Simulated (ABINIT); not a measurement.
**Rb2Te (Fm-3m): G0W0 with ABINIT, start to end**

Wanted: ground state, empty states, screening and self-energy for Rb2Te (Fm-3m).

Program: ABINIT 10.8.3. Level of theory: LDA and many-body steps on it, plane waves. Results are calculated unless marked as measured.

Report form: the programs' logs are mostly left out.

**1. The starting structure**

It takes space group Fm-3m (No. 225, cubic). The conventional cell has a = 8.562 Å, b = 8.562 Å, c = 8.562 Å, α = 90.00°, β = 90.00°, γ = 90.00°. Rb has 4 Te at 3.71 Å nearest. Nearest to Te lie 8 Rb at 3.71 Å. Farther neighbours and most contacts between anions are not listed.

As a file:

```cif
data_structure
_symmetry_space_group_name_H-M 'Fm-3m'
_symmetry_Int_Tables_number 225
_cell_length_a 8.5622
_cell_length_b 8.5622
_cell_length_c 8.5622
_cell_angle_alpha 90.000
_cell_angle_beta 90.000
_cell_angle_gamma 90.000
_cell_volume 627.71
loop_
_atom_site_label
_atom_site_type_symbol
_atom_site_symmetry_multiplicity
_atom_site_Wyckoff_symbol
_atom_site_fract_x
_atom_site_fract_y
_atom_site_fract_z
_atom_site_occupancy
Rb1 Rb 8 c 0.25000 0.75000 0.75000 1
Te1 Te 4 a 0.00000 0.00000 0.00000 1
```

The cell and positions are those that the Materials Project relaxed with its own functionals (PBE, PBE+U or r2SCAN), kept fixed. Spin-orbit coupling is left out unless a step names it.

**2. Ground state**

This step: ABINIT 10.8.3; DFT, LDA, plane waves, norm-conserving pseudopotentials.

The ground-state density comes first.

File run.abi:

```
acell 3*1.0 Angstrom
rprim 
  0.000000000000 4.281104429000 4.281104429000
  4.281104429000 0.000000000000 4.281104429000
  4.281104429000 4.281104429000 -0.000000000000
ntypat 2
znucl 37 52
natom 3
typat 1 1 2
xred 
  0.250000000000 0.250000000000 0.250000000000
  0.750000000000 0.750000000000 0.750000000000
  0.000000000000 0.000000000000 0.000000000000
pp_dirpath "pseudos"
pseudos "Rb.upf, Te.upf"
ecut 39
ngkpt 4 4 4
nshiftk 1
shiftk 0 0 0
kptopt 1
chksymbreak 0
nband 26
occopt 1
tolvrs 1e-10
nstep 60
prtwf 0
optforces 0
optstress 0
indata_prefix "in"
outdata_prefix "out"
tmpdata_prefix "tmp"
```

Launch:

```sh
> OMP_NUM_THREADS=1 mpirun -n 8 abinit run.abi > log
```

Elapsed: 21 s, on 8 MPI ranks of Arm Neoverse V2, shared host; peak memory 1.2 GiB; 2.8 min of CPU time.

Numbers from this step:

```
total energy               : -9123.4432 eV
gap                        : 1.648 eV
k of the valence top       : 0.5, 0.5, 0
k of the conduction bottom : 0, 0, 0
least direct gap           : 1.851 eV
```

The gap is indirect, with the least direct gap 0.20 eV higher.

**3. Bands along the symmetry lines**

The cheap functional maps the bands first; the places of the edges decide which points the dearer methods must see.

File run.abi:

```
acell 3*1.0 Angstrom
rprim 
  0.000000000000 4.281104429000 4.281104429000
  4.281104429000 0.000000000000 4.281104429000
  4.281104429000 4.281104429000 -0.000000000000
ntypat 2
znucl 37 52
natom 3
typat 1 1 2
xred 
  0.250000000000 0.250000000000 0.250000000000
  0.750000000000 0.750000000000 0.750000000000
  0.000000000000 0.000000000000 0.000000000000
pp_dirpath "pseudos"
pseudos "Rb.upf, Te.upf"
ecut 39
iscf -2
irdden 1
kptopt 0
nkpt 50
kpt 
  0.00000000 0.00000000 0.00000000
  0.06250000 0.00000000 0.06250000
  0.12500000 0.00000000 0.12500000
  0.18750000 0.00000000 0.18750000
  0.25000000 0.00000000 0.25000000
  0.31250000 0.00000000 0.31250000
  0.37500000 0.00000000 0.37500000
  0.43750000 0.00000000 0.43750000
  0.50000000 0.00000000 0.50000000
  0.51562500 0.03125000 0.51562500
  0.53125000 0.06250000 0.53125000
  0.54687500 0.09375000 0.54687500
  0.56250000 0.12500000 0.56250000
  0.57812500 0.15625000 0.57812500
  0.59375000 0.18750000 0.59375000
  0.60937500 0.21875000 0.60937500
  0.62500000 0.25000000 0.62500000
  0.37500000 0.37500000 0.75000000
  0.32812500 0.32812500 0.65625000
  0.28125000 0.28125000 0.56250000
  0.23437500 0.23437500 0.46875000
  0.18750000 0.18750000 0.37500000
  0.14062500 0.14062500 0.28125000
  0.09375000 0.09375000 0.18750000
  0.04687500 0.04687500 0.09375000
  0.00000000 0.00000000 0.00000000
  0.06250000 0.06250000 0.06250000
  0.12500000 0.12500000 0.12500000
  0.18750000 0.18750000 0.18750000
  0.25000000 0.25000000 0.25000000
  0.31250000 0.31250000 0.31250000
  0.37500000 0.37500000 0.37500000
  0.43750000 0.43750000 0.43750000
  0.50000000 0.50000000 0.50000000
  0.50000000 0.46875000 0.53125000
  0.50000000 0.43750000 0.56250000
  0.50000000 0.40625000 0.59375000
  0.50000000 0.37500000 0.62500000
  0.50000000 0.34375000 0.65625000
  0.50000000 0.31250000 0.68750000
  0.50000000 0.28125000 0.71875000
  0.50000000 0.25000000 0.75000000
  0.50000000 0.21875000 0.71875000
  0.50000000 0.18750000 0.68750000
  0.50000000 0.15625000 0.65625000
  0.50000000 0.12500000 0.62500000
  0.50000000 0.09375000 0.59375000
  0.50000000 0.06250000 0.56250000
  0.50000000 0.03125000 0.53125000
  0.50000000 0.00000000 0.50000000
istwfk *1
nband 28
nbdbuf 2
tolwfr 1e-08
nstep 40
prtwf 0
prtvol 0
indata_prefix "in"
outdata_prefix "out"
tmpdata_prefix "tmp"
```

It took 63 s on 8 MPI ranks; peak memory 1 GiB; 8.4 min of CPU time.

Numbers from this step:

```yaml
gap: 1.648 eV
k_of_the_valence_top: 0.5, 0, 0.5
k_of_the_conduction_bottom: 0, 0, 0
least_direct_gap: 1.851 eV
```

The gap is 1.648 eV, as in the run before at this level.

The electronic bands at the labelled points (eV, zero at the top of the highest filled band):

```csv
point,band 18,band 19,band 20,band 21,band 22,band 23,band 24,band 25
Γ,-8.65,-0.20,-0.20,-0.20,1.65,4.25,4.25,6.20
halfway,-8.51,-0.61,-0.10,-0.10,2.92,3.84,4.62,4.81
X,-8.41,-0.80,0.00,0.00,2.84,3.77,5.20,5.41
halfway,-8.41,-0.74,-0.06,0.00,2.89,3.85,5.23,5.23
U,-8.41,-0.60,-0.22,-0.02,3.03,4.02,4.97,5.28
jump to K,-8.41,-0.60,-0.22,-0.02,3.03,4.02,4.97,5.28
halfway,-8.51,-0.52,-0.17,-0.12,2.97,4.17,4.35,5.20
Γ,-8.65,-0.20,-0.20,-0.20,1.65,4.25,4.25,6.20
halfway,-8.54,-0.50,-0.14,-0.14,2.62,4.35,4.35,5.13
L,-8.45,-0.62,-0.08,-0.08,3.54,3.94,4.55,4.55
halfway,-8.43,-0.52,-0.26,-0.05,3.34,4.02,4.65,4.82
W,-8.41,-0.42,-0.42,-0.01,3.01,4.38,4.38,5.26
halfway,-8.41,-0.69,-0.13,-0.01,2.92,3.94,4.96,5.42
X,-8.41,-0.80,0.00,0.00,2.84,3.77,5.20,5.41
```

**4. Empty states on the mesh, 2×2×2 mesh, 121 bands**

The sums over transitions need many empty states on a uniform mesh; this step solves for them.

File run.abi:

```
acell 3*1.0 Angstrom
rprim 
  0.000000000000 4.281104429000 4.281104429000
  4.281104429000 0.000000000000 4.281104429000
  4.281104429000 4.281104429000 -0.000000000000
ntypat 2
znucl 37 52
natom 3
typat 1 1 2
xred 
  0.250000000000 0.250000000000 0.250000000000
  0.750000000000 0.750000000000 0.750000000000
  0.000000000000 0.000000000000 0.000000000000
pp_dirpath "pseudos"
pseudos "Rb.upf, Te.upf"
ecut 39
ngkpt 2 2 2
nshiftk 1
shiftk 0 0 0
kptopt 1
chksymbreak 0
iscf -2
irdden 1
istwfk *1
nband 121
nbdbuf 10
tolwfr 1e-09
nstep 60
prtvol 0
indata_prefix "in"
outdata_prefix "out"
tmpdata_prefix "tmp"
```

Run time: 47 s. Hardware: 8 MPI ranks; peak memory 0.82 GiB; 6.2 min of CPU time.

Numbers from this step:

```yaml
gap: 1.648 eV
k_of_the_valence_top: 0.5, 0.5, 0
k_of_the_conduction_bottom: 0, 0, 0
least_direct_gap: 1.851 eV
k_points_computed: 3
lowest_point_of_the_top_converged_band_above_the_valence_top: 35.89 eV
```

On this mesh the gap is 1.648 eV.

**5. Screening, 2×2×2 mesh, 111 bands, screening to 87.1 eV**

The RPA dielectric matrix is built and inverted for each q.

This step: RPA screening on LDA, plane waves, norm-conserving pseudopotentials.

Changes to run.abi since step 4:

```diff
@@ -21,10 +21,11 @@
 chksymbreak 0
-iscf -2
-irdden 1
 istwfk *1
-nband 121
-nbdbuf 10
-tolwfr 1e-09
-nstep 60
-prtvol 0
+occopt 1
+irdwfk 1
+optdriver 3
+nband 111
+ecuteps 3.2
+inclvkb 2
+awtr 1
+symchi 1
 indata_prefix "in"
```

Run time: 9.7 s. Hardware: 8 MPI ranks; peak memory 2.5 GiB; 77 s of CPU time.

This step gave:

| Property | Result |
| --- | --- |
| ε∞ with local fields, on this mesh, along the program's q direction | 4.564 |
| the same without local fields | 5.715 |
| plasma frequency | 19.21 eV |
| plane waves in the screening matrix | 283 |

Local fields lower ε∞ by 20 %. On a Γ-centred mesh this coarse the value itself is usually too large, while a short band sum pulls it down.

**6. Self-energy, 2×2×2 mesh, 111 bands, screening to 87.1 eV**

The self-energy is evaluated for the states that the input lists, and the levels follow from it, in one-shot runs by the linearised quasiparticle equation.

This step: G0W0 on LDA, plane waves, norm-conserving pseudopotentials.

Changes to run.abi since step 5:

```diff
@@ -24,8 +24,17 @@
 irdwfk 1
-optdriver 3
+optdriver 4
 nband 111
+gwcalctyp 0
+ecutsigx 39
+symsigma 1
+nkptgw 2
+kptgw 
+  0.5000000000 0.5000000000 0.0000000000
+  0.0000000000 0.0000000000 0.0000000000
+bdgw 
+  20 23
+  19 24
 ecuteps 3.2
-inclvkb 2
-awtr 1
-symchi 1
+irdscr 1
+ppmodel 1
 indata_prefix "in"
```

It took 5.8 s on 8 MPI ranks; peak memory 2.8 GiB.

This step gave:

| Quantity | Value |
| --- | --- |
| G0W0 gap on the points computed | 2.826 eV |
| starting gap on the mesh | 1.648 eV |
| k of the valence top | 0.5, 0.5, 0 |
| k of the conduction bottom | 0, 0, 0 |
| Z at the valence top | 0.792 |
| Z at the conduction bottom | 0.833 |
| least direct G0W0 gap on the computed points | 3.036 eV |

The gap on the mesh goes from 1.65 eV to 2.83 eV, a correction of +1.18 eV.

Limits: finite bands, cutoff and mesh; no spin-orbit coupling; coarse k mesh. v1 is the top filled band, c1 the lowest empty one. The levels before and after the correction (eV, zero at the valence-band top of each column):

```csv
,conduction bottom,valence top
Kohn-Sham,1.65,0.00
G0W0,2.83,0.00
```

```csv
,level,energy (eV)
Kohn-Sham,(0.5 0.5 0) v2-v1,0.000
Kohn-Sham,(0.5 0.5 0) c1,2.845
Kohn-Sham,(0.5 0.5 0) c2,3.770
Kohn-Sham,Γ v3-v1,-0.204
Kohn-Sham,Γ c1,1.648
Kohn-Sham,Γ c2-c3,4.253
G0W0,(0.5 0.5 0) v2-v1,0.000
G0W0,(0.5 0.5 0) c1,3.822
G0W0,(0.5 0.5 0) c2,5.252
G0W0,Γ v3-v1,-0.210
G0W0,Γ c1,2.826
G0W0,Γ c2-c3,5.827
```

**7. Where the time went**

Times are wall times on 8 MPI ranks of Arm Neoverse V2, shared host, good to a factor of about two.

```csv
step,time,share,memory (GiB)
ground state,21 s,14 %,1.2
bands along the symmetry lines,63 s,43 %,1.0
empty states on the mesh,47 s,32 %,0.82
screening,9.7 s,7 %,2.5
self-energy,5.8 s,4 %,2.8
```

**8. Summary of results**

| Item | Value |
| --- | --- |
| LDA gap | 1.65 eV, indirect |
| G0W0 gap on the mesh | 2.83 eV |
| GW settings | 2×2×2 mesh, 111 bands, screening to 87.1 eV, Godby-Needs plasmon pole |
| known limits | not at the basis limit; no spin-orbit coupling; coarse k mesh |

What this shows: G0W0 moves the gap on the mesh from 1.65 eV to 2.83 eV (+1.18 eV), with Z of 0.79 and 0.83 at the edges. Local fields lower the RPA ε∞ on this mesh from 5.71 to 4.56; a Γ-centred mesh this coarse tends to raise both, most where the direct gap is narrow, while a short band sum lowers them. Only 2 of the mesh's irreducible points were corrected, so a valley elsewhere could overtake. Bands and cutoff are finite, so the gap is not at the basis limit. The miss can reach some tenths of an eV and take either sign; the mesh is an error of its own. In the G0W0 run levels were corrected at 2 k points alone, so a gap called «on the mesh» is the least over those, and an edge elsewhere would be missed. The 2×2×2 mesh is coarse for this cell, which bears on the long-range parts of exchange and screening. The many-body steps are scalar-relativistic: spin-orbit coupling is not in them.

[Paths, hosts, dates, memory and timing lines, banners, echoed tables and standing remarks are left out of the program output.]

[Logs are printed without paths, hosts, clocks, repeated set-up lines and the standing remarks that a program may print on its own settings, such as how far it seeks lower states.]

[Runs of the session that timed out or met a known fault of the program may be left out.]

[Hosts, paths, dates, database ids (printed as entryN), source tags and the programs' standing remarks are cut or masked in the printed files.]

[G0W0 gaps are taken among the corrected bands and points alone; a level outside them can change the order at an edge.]

[Where the unnamed code stands beside ABINIT at settings called matched, ABINIT's density can come from a denser mesh and the files from another edition; pairs whose starting gaps differed by over 0.03 eV were left out, so agreement reads better than it is.]
